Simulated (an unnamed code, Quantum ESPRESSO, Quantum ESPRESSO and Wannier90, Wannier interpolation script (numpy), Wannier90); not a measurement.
## ZrBr: intrinsic spin Hall effect

Aim: the intrinsic spin Hall conductivity of ZrBr and its change with filling.

Main program and level: Quantum ESPRESSO and Wannier90; PBEsol, plane waves, spinors with spin–orbit coupling; Wannier interpolation.

## Step 1: Set-up

The structure is trigonal, space group P-3m1 (No. 164). The conventional cell has a = 3.454 Å, b = 3.454 Å, c = 9.989 Å, α = 90.00°, β = 90.00°, γ = 120.00°. Zr has 3 Br at 2.78 Å nearest. Nearest to Br lie 3 Zr at 2.78 Å. Farther neighbours and most contacts between anions are not listed.

The cell is taken from the Materials Project. The cell comes from a database of computed structures and need not be a phase that has been made.

## Step 2: The state with spin–orbit coupling

Without spin–orbit coupling the spin Hall conductivity of a non-magnetic crystal vanishes, so the run uses two-component states. It also sets the energy scale for the windows of the Wannier step.

The input, scf.in:

```
&control
  calculation = 'scf', prefix = 'w', outdir = './tmp', pseudo_dir = './pseudo'
/
&system
  ibrav = 0, nat = 4, ntyp = 2
  ecutwfc = 60
  occupations = 'smearing', smearing = 'fd', degauss = 0.003675
  nbnd = 59
  noncolin = .true., lspinorb = .true.
/
&electrons
  conv_thr = 1e-09, mixing_beta = 0.4, mixing_mode = 'plain', electron_maxstep = 100
/
CELL_PARAMETERS angstrom
 3.45438715 0.00000000 0.00000000
 -1.72719358 2.99158703 0.00000000
 0.00000000 0.00000000 9.98886383
ATOMIC_SPECIES
 Zr 1.0 Zr.upf
 Br 1.0 Br.upf
ATOMIC_POSITIONS crystal
 Zr 0.66666667 0.33333333 0.62348270
 Zr 0.33333333 0.66666667 0.37651730
 Br 0.66666667 0.33333333 0.18258149
 Br 0.33333333 0.66666667 0.81741851
K_POINTS automatic
 8 8 3 0 0 0
```

Command:

```
$ OMP_NUM_THREADS=1 mpirun -n 4 pw.x -nk 4 -in scf.in > scf.out
```

Output:

```text
[excerpt: banner, timings and solver notes left out]
Program PWSCF v.7.5 starts
     bravais-lattice index     =            0
     lattice parameter (alat)  =       6.5278  a.u.
     unit-cell volume          =     696.6030 (a.u.)^3
     number of atoms/cell      =            4
     number of atomic types    =            2
     number of electrons       =        38.00
     number of Kohn-Sham states=           59
     kinetic-energy cutoff     =      60.0000  Ry
     charge density cutoff     =     240.0000  Ry
     scf convergence threshold =      1.0E-09
     mixing beta               =       0.4000
     number of iterations used =            8  plain     mixing
     Exchange-correlation= PBESOL
                           (   1   4  10   8   0   0   0)
     Non magnetic calculation with spin-orbit
     celldm(1)=   6.527846  celldm(2)=   0.000000  celldm(3)=   0.000000
     celldm(4)=   0.000000  celldm(5)=   0.000000  celldm(6)=   0.000000
     crystal axes: (cart. coord. in units of alat)
               a(1) = (   1.000000   0.000000   0.000000 )
               a(2) = (  -0.500000   0.866025   0.000000 )
               a(3) = (   0.000000   0.000000   2.891646 )
     reciprocal axes: (cart. coord. in units 2 pi/alat)
               b(1) = (  1.000000  0.577350 -0.000000 )
               b(2) = (  0.000000  1.154701  0.000000 )
               b(3) = (  0.000000 -0.000000  0.345824 )
     PseudoPot. # 1 for Zr read from file:
     ./pseudo/Zr.upf
     Pseudo is Norm-conserving + core correction, Zval = 12.0
     Generated using ONCVPSP code by D. R. Hamann
     PseudoPot. # 2 for Br read from file:
     ./pseudo/Br.upf
     Pseudo is Norm-conserving + core correction, Zval =  7.0
     Generated using ONCVPSP code by D. R. Hamann
     atomic species   valence    mass     pseudopotential
     Zr               12.00     1.00000     Zr( 1.00)
     Br                7.00     1.00000     Br( 1.00)
     12 Sym. Ops., with inversion, found
   Cartesian axes
     site n.     atom                  positions (alat units)
         1        Zr     tau(   1) = (   0.5000000   0.2886751   1.8028911  )
         2        Zr     tau(   2) = (  -0.0000000   0.5773503   1.0887546  )
         3        Br     tau(   3) = (   0.5000000   0.2886751   0.5279610  )
         4        Br     tau(   4) = (  -0.0000000   0.5773503   2.3636847  )
     number of k points=    25  Fermi-Dirac smearing, width (Ry)=  0.0037
                       cart. coord. in units 2pi/alat
[... cut ...]
     7.7165   7.7165   8.0123   8.0123   8.5515   8.5515   9.9007   9.9007
    10.7272  10.7272  11.7712  11.7712  12.3841  12.3841  12.4106  12.4106
    12.9094  12.9094  13.1210  13.1210  13.2207  13.2207  14.2483  14.2483
    15.3351  15.3352  16.4111
          k =-0.1250 0.3608-0.1153 (  5472 PWs)   bands (ev):
   -39.6750 -39.6750 -39.6318 -39.6318 -18.9939 -18.9939 -18.8913 -18.8913
   -17.3243 -17.3243 -17.2251 -17.2251 -17.1178 -17.1178 -17.0007 -17.0007
    -6.9130  -6.9130  -6.8565  -6.8565   3.7285   3.7285   3.8160   3.8160
     4.2812   4.2812   4.5963   4.5963   5.5860   5.5860   5.6570   5.6570
     7.6490   7.6490   8.4130   8.4130   8.8406   8.8406   9.5312   9.5312
    10.4321  10.4321  11.3528  11.3528  11.6887  11.6887  12.4506  12.4506
    12.8544  12.8544  13.0319  13.0319  13.3370  13.3370  14.9569  14.9569
    15.8705  15.8705  16.8715
          k =-0.1250 0.5052-0.1153 (  5474 PWs)   bands (ev):
   -39.6563 -39.6563 -39.6315 -39.6315 -18.9993 -18.9993 -18.9489 -18.9489
   -17.3421 -17.3421 -17.2771 -17.2771 -17.1507 -17.1507 -17.0280 -17.0280
    -6.7018  -6.7018  -6.6692  -6.6692   3.0985   3.0985   3.2014   3.2014
     4.4775   4.4775   4.6893   4.6893   5.3053   5.3053   5.3584   5.3584
     7.9885   7.9885   8.1879   8.1879   8.4431   8.4431  10.1191  10.1191
    10.5672  10.5672  11.8958  11.8958  12.4781  12.4781  12.7895  12.7895
    13.0775  13.0775  13.3054  13.3054  14.1404  14.1404  14.7660  14.7660
    15.1185  15.1185  16.3014
     the Fermi energy is     9.4359 ev
!    total energy              =    -265.54490638 Ry
     estimated scf accuracy    <          1.7E-11 Ry
     smearing contrib. (-TS)   =      -0.00157445 Ry
     internal energy E=F+TS    =    -265.54333193 Ry
     The total energy is F=E-TS. E is the sum of the following terms:
     one-electron contribution =    -118.29085059 Ry
     hartree contribution      =      72.20299402 Ry
     xc contribution           =     -60.40315521 Ry
     ewald contribution        =    -159.05232016 Ry
     convergence has been achieved in  11 iterations
     XML data file, charge density, pseudopotentials, collected wavefunctions
     Called by init_run:
     Called by electrons:
     Called by c_bands:
     Called by *egterg:
     Called by h_psi:
                                        0.00s GPU  (     335 calls)
     General routines
     Parallel routines
=------------------------------------------------------------------------------=
   JOB DONE.
=------------------------------------------------------------------------------=
=------------------------------------------------------------------------------=
   JOB DONE.
=------------------------------------------------------------------------------=
```

It took 1.7 min on 4 MPI ranks of Arm Neoverse V1, shared host.

Read from the output:

- Fermi energy: 9.436 eV

The run, held to time reversal, converged; its Fermi energy lies at 9.44 eV on this program's zero.

## Step 3: States along a path

A path that lies mostly off the mesh serves as the test of the interpolation.

The input, bands.in:

```
&control
  calculation = 'bands', prefix = 'w', outdir = './tmp', pseudo_dir = './pseudo', verbosity = 'low'
/
&system
  ibrav = 0, nat = 4, ntyp = 2
  ecutwfc = 60
  occupations = 'smearing', smearing = 'fd', degauss = 0.003675
  nbnd = 59
  noncolin = .true., lspinorb = .true.
/
&electrons
  conv_thr = 1e-09, mixing_beta = 0.4, mixing_mode = 'plain', electron_maxstep = 100, diago_full_acc = .true.
/
CELL_PARAMETERS angstrom
 3.45438715 0.00000000 0.00000000
 -1.72719358 2.99158703 0.00000000
 0.00000000 0.00000000 9.98886383
ATOMIC_SPECIES
 Zr 1.0 Zr.upf
 Br 1.0 Br.upf
ATOMIC_POSITIONS crystal
 Zr 0.66666667 0.33333333 0.62348270
 Zr 0.33333333 0.66666667 0.37651730
 Br 0.66666667 0.33333333 0.18258149
 Br 0.33333333 0.66666667 0.81741851
K_POINTS crystal_b
6
 0.00000000 0.00000000 0.00000000 10
 0.50000000 -0.00000000 0.00000000 10
 0.33333333 0.33333333 0.00000000 10
 0.00000000 0.00000000 0.00000000 10
 0.00000000 0.00000000 0.50000000 10
 0.50000000 -0.00000000 0.50000000 10
```

Command:

```
$ OMP_NUM_THREADS=1 mpirun -n 4 pw.x -nk 4 -in bands.in > bands.out
```

Output:

```text
[excerpt: banner, timings and solver notes left out]
[banner, memory and clock lines left out]
     bravais-lattice index     =            0
     lattice parameter (alat)  =       6.5278  a.u.
     unit-cell volume          =     696.6030 (a.u.)^3
     number of atoms/cell      =            4
     number of atomic types    =            2
     number of electrons       =        38.00
     number of Kohn-Sham states=           59
     kinetic-energy cutoff     =      60.0000  Ry
     charge density cutoff     =     240.0000  Ry
     Exchange-correlation= PBESOL
[...]
-17.3303 -17.3303 -17.3058 -17.3058 -17.1404 -17.1404 -17.0122 -17.0122
    -6.7006  -6.7006  -6.6673  -6.6673   2.8492   2.8492   3.0101   3.0101
     4.4274   4.4274   4.7126   4.7126   5.7837   5.7837   5.7870   5.7870
     7.8247   7.8247   8.0084   8.0084   8.2802   8.2802  10.1294  10.1294
    10.7946  10.7946  12.2595  12.2595  13.0223  13.0223  13.0304  13.0304
    13.1246  13.1246  13.4460  13.4460  13.6118  13.6118  13.8654  13.8654
    14.8455  14.8455  15.5026
     XML data file, pseudopotentials, collected wavefunctions
                                        0.00s GPU  (     655 calls)
                                        0.00s GPU  (     655 calls)
```

It took 2.8 min on 4 MPI ranks.

## Step 4: States on the Wannier mesh

This interface needs every point of a uniform mesh, without symmetry, and many empty states for the outer window.

The input, nscf.in:

```
&control
  calculation = 'nscf', prefix = 'w', outdir = './tmp', pseudo_dir = './pseudo', verbosity = 'low'
/
&system
  ibrav = 0, nat = 4, ntyp = 2
  ecutwfc = 60
  occupations = 'smearing', smearing = 'fd', degauss = 0.003675
  nbnd = 78
  noncolin = .true., lspinorb = .true.
  nosym = .true., noinv = .true.
/
&electrons
  conv_thr = 1e-09, mixing_beta = 0.4, mixing_mode = 'plain', electron_maxstep = 100, diago_full_acc = .true.
/
CELL_PARAMETERS angstrom
 3.45438715 0.00000000 0.00000000
 -1.72719358 2.99158703 0.00000000
 0.00000000 0.00000000 9.98886383
ATOMIC_SPECIES
 Zr 1.0 Zr.upf
 Br 1.0 Br.upf
ATOMIC_POSITIONS crystal
 Zr 0.66666667 0.33333333 0.62348270
 Zr 0.33333333 0.66666667 0.37651730
 Br 0.66666667 0.33333333 0.18258149
 Br 0.33333333 0.66666667 0.81741851
K_POINTS crystal
48
 0.0000000000 0.0000000000 0.0000000000 0.02083333
 0.0000000000 0.0000000000 0.3333333333 0.02083333
 0.0000000000 0.0000000000 0.6666666667 0.02083333
 ... (the rest of the uniform mesh)
```

Command:

```
$ OMP_NUM_THREADS=1 mpirun -n 4 pw.x -nk 4 -in nscf.in > nscf.out
```

Output:

```text
[excerpt: banner, timings and solver notes left out]
[banner, memory and clock lines left out]
     bravais-lattice index     =            0
     lattice parameter (alat)  =       6.5278  a.u.
     unit-cell volume          =     696.6030 (a.u.)^3
     number of atoms/cell      =            4
     number of atomic types    =            2
     number of electrons       =        38.00
     number of Kohn-Sham states=           78
     kinetic-energy cutoff     =      60.0000  Ry
     charge density cutoff     =     240.0000  Ry
[...]
10.2750  10.2750  11.6648  11.6648  12.0228  12.0228  12.6477  12.6477
    13.2185  13.2185  13.3933  13.3933  14.3752  14.3752  15.5126  15.5126
    15.7655  15.7655  16.4753  16.4753  16.9682  16.9682  17.5996  17.5996
    17.8316  17.8316  18.3609  18.3609  19.4031  19.4031  19.7295  19.7295
    20.0905  20.0905  20.9404  20.9404  21.1370  21.1370
     the Fermi energy is     9.3468 ev
     (compare with:     9.4359 eV, computed in scf)
     XML data file, pseudopotentials, collected wavefunctions
                                        0.00s GPU  (     814 calls)
                                        0.00s GPU  (     814 calls)
```

Elapsed: 3.9 min, on 4 MPI ranks.

## Step 5: The interface to Wannier90

Overlaps between neighbouring points give spreads and the position operator; the spin matrices serve the spin current.

The input, pw2wan.in:

```
&inputpp
  outdir = './tmp', prefix = 'w', seedname = 'w'
  write_mmn = .true., write_amn = .true., write_spn = .true., spn_formatted = .true.
/
```

Command:

```
$ OMP_NUM_THREADS=1 mpirun -n 4 pw2wannier90.x -in pw2wan.in > pw2wannier90.out
```

Output:

```text
[excerpt: banner, timings and solver notes left out]
[banner, memory and clock lines left out]
     Reading nscf_save data
     ./tmp/w.save/
     IMPORTANT: XC functional enforced from input :
     Exchange-correlation= PBESOL
                           (   1   4  10   8   0   0   0)
     Any further DFT definition will be discarded
     Please, verify this is what you really want
     Reading collected, re-writing distributed wavefunctions
      Spin CASE ( non-collinear )
  Wannier mode is: standalone
  -----------------
  *** Reading nnkp
  -----------------
[...]
0.500005    0.288672    1.802883  2  1  1    1.000000
[... cut ...]
  *** Compute  A projections
  Number of local k points =       48
  AMN calculated
  ---------------
  *** Compute  M
  ---------------
  Number of local k points =       48
  MMN calculated
  ------------------
  *** Compute  Spin
  ------------------
  Number of local k points =       48
  SPIN calculated
  *** Orbital terms are not computed
  *** SHC terms are not computed
  ----------------
  *** Write bands
  ----------------
  *** Plot info is not printed
  *** Parity info is not printed
  ------------
  *** Stop pp
  ------------
     Internal routines:
     Internal routines:
```

Wall time 44 s (4 MPI ranks).

## Step 6: Subspace and localisation

Wannier90 first disentangles the subspace, then fixes the gauge.

The input, w.win:

```
num_wann = 40
num_bands = 62
exclude_bands = 1-16
dis_win_max = 21.01
dis_froz_max = 11.44
dis_num_iter = 200
dis_conv_tol = 1e-7
dis_mix_ratio = 0.8
num_iter = 200
conv_tol = 1e-6
conv_window = 4
num_print_cycles = 50
guiding_centres = true
spinors = true
spn_formatted = true
write_u_matrices = true
begin projections
f=0.666667,0.333333,0.623483:s;d
f=0.333333,0.666667,0.376517:s;d
f=0.666667,0.333333,0.182581:s;p
f=0.333333,0.666667,0.817419:s;p
end projections
begin unit_cell_cart
ang
 3.45438715 0.00000000 0.00000000
 -1.72719358 2.99158703 0.00000000
 0.00000000 0.00000000 9.98886383
end unit_cell_cart
begin atoms_frac
Zr 0.66666667 0.33333333 0.62348270
Zr 0.33333333 0.66666667 0.37651730
Br 0.66666667 0.33333333 0.18258149
Br 0.33333333 0.66666667 0.81741851
end atoms_frac
mp_grid = 4 4 3
begin kpoints
 0.0000000000 0.0000000000 0.0000000000
 0.0000000000 0.0000000000 0.3333333333
 0.0000000000 0.0000000000 0.6666666667
 ... (the rest of the uniform mesh)
end kpoints
```

Command:

```
$ OMP_NUM_THREADS=1 mpirun -n 4 wannier90.x w > wannier90.out
```

Output:

```text
[excerpt: banners, tables of k-points and intermediate centres left out]
                                    SYSTEM
                                    ------
                              Lattice Vectors (Ang)
                    a_1     3.454387   0.000000   0.000000
                    a_2    -1.727194   2.991587   0.000000
                    a_3     0.000000   0.000000   9.988864
                   Unit Cell Volume:     103.22592  (Ang^3)
                        Reciprocal-Space Vectors (Ang^-1)
                    b_1     1.818900   1.050142  -0.000000
                    b_2     0.000000   2.100285   0.000000
                    b_3     0.000000  -0.000000   0.629019
 *----------------------------------------------------------------------------*
 |   Site       Fractional Coordinate          Cartesian Coordinate (Ang)     |
 +----------------------------------------------------------------------------+
 | zr   1   0.66667   0.33333   0.62348   |    1.72719   0.99720   6.22788    |
 | zr   2   0.33333   0.66667   0.37652   |   -0.00000   1.99439   3.76098    |
 | br   1   0.66667   0.33333   0.18258   |    1.72719   0.99720   1.82378    |
 | br   2   0.33333   0.66667   0.81742   |   -0.00000   1.99439   8.16508    |
 *----------------------------------------------------------------------------*
[... cut ...]
  WF centre and spread   22  (  0.000061,  1.799029,  3.716487 )     2.00923206
  WF centre and spread   23  (  0.000055,  2.187337,  3.716680 )     2.01025828
  WF centre and spread   24  (  0.000172,  2.187493,  3.716577 )     2.00896193
  WF centre and spread   25  (  1.727218,  0.999745,  1.857939 )     0.90324381
  WF centre and spread   26  (  1.727218,  0.999745,  1.857940 )     0.90323546
  WF centre and spread   27  (  1.727193,  0.997268,  1.696405 )     1.49665755
  WF centre and spread   28  (  1.727194,  0.997268,  1.696395 )     1.49668232
  WF centre and spread   29  (  1.727154,  1.006431,  1.846008 )     1.46824192
  WF centre and spread   30  (  1.727165,  1.006437,  1.845997 )     1.46817778
  WF centre and spread   31  (  1.727181,  0.984789,  1.846039 )     1.46812208
  WF centre and spread   32  (  1.727192,  0.984780,  1.846038 )     1.46800691
  WF centre and spread   33  ( -0.000024,  1.991842,  8.130925 )     0.90324371
  WF centre and spread   34  ( -0.000024,  1.991842,  8.130924 )     0.90324627
  WF centre and spread   35  (  0.000001,  1.994320,  8.292459 )     1.49666918
  WF centre and spread   36  ( -0.000001,  1.994320,  8.292455 )     1.49667107
  WF centre and spread   37  (  0.000026,  1.985155,  8.142860 )     1.46827406
  WF centre and spread   38  (  0.000030,  1.985144,  8.142868 )     1.46813952
  WF centre and spread   39  ( -0.000001,  2.006779,  8.142822 )     1.46809449
  WF centre and spread   40  (  0.000003,  2.006807,  8.142828 )     1.46796704
  Sum of centres and spreads ( 34.543883, 59.808182,199.777110 )    97.54882985
         Spreads (Ang^2)       Omega I      =    54.145604330
        ================       Omega D      =    19.524965607
                               Omega OD     =    23.878260219
    Final Spread (Ang^2)       Omega Total  =    97.548830157
 Writing checkpoint file w.chk... done
 *---------------------------------------------------------------------------*
 |                               PLOTTING                                    |
 *---------------------------------------------------------------------------*
 *===========================================================================*
 *===========================================================================*
 All done: wannier90 exiting
```

Wannier90's subspace iteration was stopped at its cap, which is common practice; the check of the interpolation is the first test of the model.

This step gave:

```yaml
gauge_invariant_spread: 54.15 Å²
diagonal_spread: 19.52 Å²
off_diagonal_spread: 23.88 Å²
total_spread: 97.55 Å²
```

[end of part 1 of 2]

[Logs and program files are shortened in this print: banners, set-up blocks, solver, clock and traceback lines can be left out without a mark of their own.]

[Logs are printed without paths, hosts, clocks, repeated set-up lines and the standing remarks that a program may print on its own settings, such as how far it seeks lower states.]

[Hosts, paths, dates, database ids (printed as entryN), source tags and the programs' standing remarks are cut or masked in the printed files.]

[Where a cell is said to come from a database of computed structures, the database is the Materials Project.]

[Lattice constants of own cells that a recipe calls measured were typed without a cited source.]
